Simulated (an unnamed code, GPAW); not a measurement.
## Second-order optical response of WSO (model structure)

Wanted: χ(2) of WSO (model structure) below and across the gap. The structure is a model built here, which may or may not match a known phase. The cell is first relaxed with the unnamed code.

Program: GPAW 26.7.0. Level of theory: DFT, PBE, plane-wave PAW (GPAW data sets), scalar-relativistic, independent-particle second-harmonic generation. Results are calculated unless marked as measured.

Most raw output is cut from this account.

## (1) Set-up

The cell holds 3 atoms: 1 W, 1 S and 1 O. Cell: a = 2.880 Å, b = 2.880 Å, c = 29.460 Å, α = 90.0°, β = 90.0°, γ = 120.0°. The S of the upper face replaced by O in a single layer of WS2. Vacuum lies along c. The height across the vacuum is the one that the program set for its solve, not the one typed.

## (2) Relaxation

The structure was built or cut out here, so it is relaxed before any spectrum is computed.

This step: DFT, PBE, plane-wave PAW, default files, scalar-relativistic, relaxation (unnamed code).

The input, input.yaml:

```yaml
crystal:
  lattice:
    - [2.8799516066, 2.9e-09, 0.0]
    - [-1.4399758058, 2.4941112515, 0.0]
    - [0.0, 0.0, 19.125]
  atoms:
    - { symbol: W, position: [0.0, 0.0, 0.5] }
    - { symbol: S, position: [0.3333333333, 0.6666666667, 0.42600938] }
    - { symbol: O, position: [0.3333333333, 0.6666666667, 0.57399062] }
  periodic: [true, true, false]
kpoints:
  mp_grid: { grid: [9, 9, 1] }
scf:
  occupations: { method: fermi_dirac, width: 0.05 }
hamiltonian:
  xc: pbe
output:
  forces: true
  stress: true
relax:
  f_tol: 0.02
  max_steps: 50
  cell: {}
```

Launch:

```bash
> dft run input.yaml --threads 1 --pin off --max-ram 4096MiB --backend cpu --events-out ev --progress --plain --runs-dir out
```

Run time: 41 s. Hardware: 1 thread of Arm Neoverse V1, shared host; peak memory 0.38 GiB.

With the open boundary the program solves in a cell lengthened to 29.5 Å along the normal; volumes below are of that cell.

Step by step:

```
step  energy less that of the first step (eV)  largest force component (eV/Å)  volume (Å³)
   1                                   0.0000                         11.2222       211.61
   2                                  -1.4683                          1.6132       232.78
   3                                  -1.5335                          0.1429       229.39
   4                                  -1.5338                          0.0105       230.18
   5                                  -1.5339                          0.0064       230.00
  6*                                  -1.5456                          0.0072       230.00
   7                                  -1.5455                          0.0006       230.41
  8*                                  -1.5457                          0.0006       230.41
```

Relaxation steps marked * repeat the geometry before them on a plane-wave basis chosen anew for their cell, so energy and pressure can jump there.

The run keeps the 6 symmetry operations that it works with, so distortions that break them were not tested.

```csv
cell as run,before,after,change
a (Å),2.880,3.005,+4.3 %
b (Å),2.880,3.005,+4.3 %
```

The atoms that moved most (Å, along periodic axes as changes of fractional coordinates times the final cell, across vacuum about the mean position):

```csv
atom,dx,dy,dz,length
W1,0.000,0.000,0.156,0.156
O3,0.000,0.000,-0.093,0.093
S2,0.000,0.000,-0.063,0.063
```

Final coordinates:

```xyz
3
Lattice="3.0052 0.0000 0.0000 -1.5026 2.6025 0.0000 0.0000 0.0000 29.4603" Properties=species:S:1:pos:R:3
W     0.0000    0.0000    9.7189
S     0.0000    1.7350    8.0840
O     0.0000    1.7350   10.8846
```

The relaxation ends with a largest force component of 6.5e-4 eV/Å.

## (3) Ground state

The self-consistent density comes first; it also tells whether there is a gap, which decides the occupations and the need for a Drude term.

This step: DFT, PBE, plane-wave PAW (GPAW data sets), scalar-relativistic, ground state (GPAW 26.7.0).

The cell differs from the one that the last finished run ended in (c 29.460 → 19.125 Å).

The input, gs.py:

```python
from ase import Atoms
from ase.dft.bandgap import bandgap
from gpaw import GPAW, PW, FermiDirac

atoms = Atoms(['W', 'S', 'O'],
              cell=[[3.005156519214, 0.000000003001, 0.000000000000],
                    [-1.502578262206, 2.602541886487, 0.000000000000],
                    [0.000000000000, 0.000000000000, 19.125000000000]],
              scaled_positions=[[0.000000000000, 0.000000000000, 0.512263274100],
                                [0.333333333333, 0.666666666667, 0.426780474600],
                                [0.333333333333, 0.666666666667, 0.573219525400]],
              pbc=[True, True, False])
atoms.calc = GPAW(mode=PW(500), xc='PBE', kpts={'size': (9, 9, 1), 'gamma': True},
                  occupations=FermiDirac(0.05), maxiter=150, txt='gs.txt')
print('energy (eV)', atoms.get_potential_energy())
print('Fermi level (eV)', atoms.calc.get_fermi_level())
print('valence electrons', atoms.calc.get_number_of_electrons())
print('gap (eV)', bandgap(atoms.calc, output=None)[0])
print('direct gap (eV)', bandgap(atoms.calc, direct=True, output=None)[0])
atoms.calc.write('gs.gpw')
```

Launch:

```bash
> OMP_NUM_THREADS=1 python gs.py
```

Read-outs, printed or worked out from the files:

```
energy                 : -24.31 eV
Fermi energy           : -0.6570 eV
gap on the k-mesh      : 1.546 eV
direct gap on the mesh : 2.327 eV
electrons              : 26
```

There is a gap, 1.55 eV on this mesh (points off the mesh can give less).

## (4) Momentum matrix elements

First the matrix elements, on the mesh without point-group folding.

This step: DFT, PBE, plane-wave PAW (GPAW data sets), scalar-relativistic, bands at fixed density, momentum matrix elements (GPAW 26.7.0).

The input, nlo.py:

```python
from ase.dft.bandgap import bandgap
from gpaw import GPAW, FermiDirac
from gpaw.nlopt.matrixel import make_nlodata

calc = GPAW('gs.gpw').fixed_density(kpts={'size': (24, 24, 1), 'gamma': True}, nbands=32, convergence={'bands': 26},
                                    occupations=FermiDirac(0.001), symmetry={'point_group': False, 'time_reversal': True}, txt='nlo.txt')
print('gap (eV)', bandgap(calc, output=None)[0])
print('direct gap (eV)', bandgap(calc, direct=True, output=None)[0])
print('top band over the Fermi level (eV)', min(calc.get_eigenvalues(kpt=k)[25] for k in range(len(calc.get_ibz_k_points()))) - calc.get_fermi_level())
calc.write('nlo.gpw', mode='all')
make_nlodata('nlo.gpw', ni=1, nf=26).write('mml.npz')
```

Launch:

```bash
> OMP_NUM_THREADS=1 python nlo.py
```

Numbers from this step:

| Property | Result |
| --- | --- |
| direct gap on the mesh | 2.320 eV |

## (5) Second-harmonic generation

χ(2) couples two photons to one and vanishes in a crystal with a centre of inversion.

This step: DFT, PBE, plane-wave PAW (GPAW data sets), scalar-relativistic, independent-particle second-harmonic generation (GPAW 26.7.0).

The input, shg.py:

```python
import numpy as np
from gpaw.mpi import world
from gpaw.nlopt.basic import NLOData
from gpaw.nlopt.shg import get_shg

nlodata = NLOData.load('mml.npz', comm=world)
w = np.linspace(0.05, 6, 121)
for pol in ['xxy', 'xxz', 'zxx', 'zzz']:
    x = get_shg(nlodata, freqs=w, eta=0.05, pol=pol, eshift=0, gauge='lg', out_name=f'shg_{pol}.npy')
    np.savetxt(f'shg_{pol}.txt', np.c_[w, x[1].real * 1e12, x[1].imag * 1e12], fmt='%.5g', header='eV, Re and Im chi(2) in pm/V')
```

Launch:

```bash
> OMP_NUM_THREADS=1 python shg.py
```

Numbers from this step:

```
largest chi(2) component at low energy : 71.98 nm pm/V
largest chi(2) at a resonance          : 563.7 nm pm/V
```

The |χ(2)(−2ω;ω,ω)| by pump photon energy; values in nm pm/V:

| pump photon energy (eV) | xxy | xxz | zxx | zzz |
| --- | --- | --- | --- | --- |
| 0.25 | 75.0 | 17.5 | 11.1 | 19.0 |
| 0.50 | 86.1 | 19.4 | 10.6 | 19.7 |
| 0.75 | 112 | 24.0 | 9.46 | 21.2 |
| 1.00 | 186 | 41.1 | 6.42 | 23.8 |
| 1.25 | 424 | 67.5 | 11.8 | 28.3 |
| 1.50 | 356 | 13.7 | 28.3 | 46.7 |
| 1.75 | 239 | 65.2 | 33.7 | 23.6 |
| 2.00 | 207 | 117 | 61.0 | 10.9 |
| 2.25 | 227 | 154 | 111 | 61.8 |
| 2.50 | 559 | 236 | 400 | 52.7 |
| 2.75 | 404 | 38.5 | 163 | 43.7 |
| 3.00 | 342 | 120 | 39.7 | 62.3 |
| 3.25 | 297 | 78.6 | 206 | 59.2 |
| 3.50 | 186 | 104 | 293 | 84.1 |
| 3.75 | 104 | 132 | 308 | 102 |
| 4.00 | 174 | 130 | 96.8 | 132 |
| 4.25 | 67.9 | 62.8 | 214 | 70.4 |
| 4.50 | 156 | 47.6 | 194 | 70.6 |
| 4.75 | 83.4 | 108 | 132 | 18.7 |
| 5.00 | 164 | 136 | 106 | 195 |
| 5.25 | 141 | 74.7 | 56.5 | 123 |
| 5.50 | 7.76 | 40.4 | 21.5 | 26.9 |
| 5.75 | 28.3 | 53.7 | 90.7 | 92.5 |
| 6.00 | 27.8 | 50.1 | 75.6 | 55.6 |

## (6) Shift current

Without inversion, absorption moves charge within the cell, which gives a direct current under uniform light.

This step: DFT, PBE, plane-wave PAW (GPAW data sets), scalar-relativistic, independent-particle shift current (GPAW 26.7.0).

The input, shift.py:

```python
import numpy as np
from gpaw.mpi import world
from gpaw.nlopt.basic import NLOData
from gpaw.nlopt.shift import get_shift

nlodata = NLOData.load('mml.npz', comm=world)
w = np.linspace(0.0, 8, 121)
for pol in ['xxy', 'xxz', 'zxx', 'zzz']:
    x = get_shift(nlodata, freqs=w, eta=0.05, pol=pol, eshift=0, Etol=0.01, out_name=f'shift_{pol}.npy')
    np.savetxt(f'shift_{pol}.txt', np.c_[w, x[1].real * 1e6], fmt='%.5g', header='eV, sigma in uA/V^2')
```

Launch:

```bash
> OMP_NUM_THREADS=1 python shift.py
```

Numbers from this step:

| Property | Result |
| --- | --- |
| largest shift conductivity in size | 27.97 nm uA/V² |

The shift-current conductivity by photon energy; values in nm uA/V²:

```
photon energy (eV)      xxy      xxz       zxx      zzz
               0.0        0        0         0        0
               0.5  0.00298  0.00859  -0.00234  0.00272
               1.0  0.00607   0.0197  -0.00506  0.00598
               1.5   0.0120   0.0404  -0.00666   0.0107
               2.0    0.108    0.140    0.0507   0.0197
               2.5    -4.33     1.55    -0.630   -0.103
               3.0    -2.37   0.0783     -3.31     1.09
               3.5    -2.44   -0.232     -4.70     1.12
               4.0     2.17     4.07     -1.12   -0.458
               4.5    -7.58    -6.98      4.93     1.29
               5.0     1.93     27.2      7.46     4.44
               5.5     11.9     12.0      5.58     4.03
               6.0     17.0     8.34      4.89     5.48
               6.5     10.5     7.30      3.02     6.03
               7.0     9.30     3.30    -0.243     8.99
               7.5     5.47     5.16     -3.47    0.838
               8.0     5.46    0.300     -2.92    -2.62
```

## (7) Broadening in the shift current, 0.2 eV

The broadening is typed; it stands in for lifetimes and for the finite mesh, and it sets peak heights.

The input, shift.py:

```python
import numpy as np
from gpaw.mpi import world
from gpaw.nlopt.basic import NLOData
from gpaw.nlopt.shift import get_shift

nlodata = NLOData.load('mml.npz', comm=world)
w = np.linspace(0.0, 8, 121)
for pol in ['xxy', 'xxz']:
    x = get_shift(nlodata, freqs=w, eta=0.2, pol=pol, eshift=0, Etol=0.01, out_name=f'shift_{pol}.npy')
    np.savetxt(f'shift_{pol}.txt', np.c_[w, x[1].real * 1e6], fmt='%.5g', header='eV, sigma in uA/V^2')
```

Launch:

```bash
> OMP_NUM_THREADS=1 python shift.py
```

This step gave:

* largest shift conductivity in size: 16.35 nm uA/V²

Table of shift-current conductivity by photon energy; values in nm uA/V²:

```csv
photon energy (eV),xxy,xxz
0.0,0,0
0.5,0.0119,0.0341
1.0,0.0241,0.0779
1.5,0.0454,0.158
2.0,0.271,0.466
2.5,-2.19,1.29
3.0,-0.719,0.559
3.5,-1.52,0.738
4.0,1.73,5.47
4.5,-0.384,0.350
5.0,5.41,14.6
5.5,11.7,11.7
6.0,13.5,7.62
6.5,9.50,5.10
7.0,7.92,3.46
7.5,5.39,3.35
8.0,6.39,0.627
```

## (8) What came out

| Property | Result |
| --- | --- |
| largest chi(2) component at low energy (second-harmonic generation, xxy) | 72.0 nm pm/V |
| largest shift conductivity in size (shift current) | 28.0 nm uA/V² |
| largest shift conductivity in size (broadening in the shift current, 0.2 eV) | 16.4 nm uA/V² |

What this shows: The largest component at low energy is 72.0 nm pm/V; the highest resonance of the components run reaches 564 nm pm/V on the program's fine grid, a height that hangs on mesh and broadening. Heights and fine structure depend on the k-mesh and the broadening typed. These are independent-particle sums without local fields or excitons, and a gap that is too small makes χ(2) too large. The scripts print values over the cell's volume; the tables give them times the cell height, 1.91 nm. Far below the gap xxz and zxx should agree (Kleinman symmetry); they don't here, so these values are doubtful. Spin-orbit coupling is left out although heavy atoms are present.

[Machine, clock and banner lines and Python warnings are left out of the logs.]

[Logs are printed without paths, hosts, clocks, repeated set-up lines and the standing remarks that a program may print on its own settings, such as how far it seeks lower states.]

[Hosts, paths, dates, database ids (printed as entryN), source tags and the programs' standing remarks are cut or masked in the printed files.]
